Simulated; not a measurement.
Records of electronic-structure calculations.

```json
{"subject": "CaC2 (I4/mmm): phonons and vibrational spectra", "lattice_ang": [[-1.9104, 1.9104, 3.1691], [1.9104, -1.9104, 3.1691], [1.9104, 1.9104, -3.1691]], "atoms": [["Ca", 1.0, 1.0, 0.0], ["C", 0.5995, 0.5995, 1.0], ["C", 0.4005, 0.4005, 1.0]], "method": "DFT PBEsol, scalar-relativistic, plane waves, PseudoDojo norm-conserving pseudopotentials", "program": "unnamed code", "settings_of_one_run": "cutoff 1115.67 eV, 12×12×12 k-mesh, fixed occupations", "cost": "1 run, 5.9 min in all on 4 threads of Arm Neoverse V2, shared host (the runs of this entry)", "notes": "These are harmonic frequencies at zero temperature: anharmonic shifts, linewidths and thermal expansion are left out.", "results": {"space_group_within_0p01_a": "I4/mmm", "volume_per_atom": "15.4 Å³", "gap_on_the_k_mesh": "1.03 eV", "highest_optical_mode_at_the_zone_centre_no_lo_to_term": "1860 cm⁻¹", "top_of_the_zone_centre_spectrum_with_the_field": "1860 cm⁻¹", "lowest_optical_zone_centre_mode": "233 cm⁻¹", "mean_high_frequency_dielectric_constant": "4.19", "mean_static_dielectric_constant": "10.0", "largest_born_charge_third_of_the_trace": "2.26 e", "imaginary_modes_at_gamma_the_only_wavevector_solved": "none"}}
```

[Logs are printed without paths, hosts, clocks, repeated set-up lines and the standing remarks that a program may print on its own settings, such as how far it seeks lower states.]

[Hosts, paths, dates, database ids (printed as entryN), source tags and the programs' standing remarks are cut or masked in the printed files.]
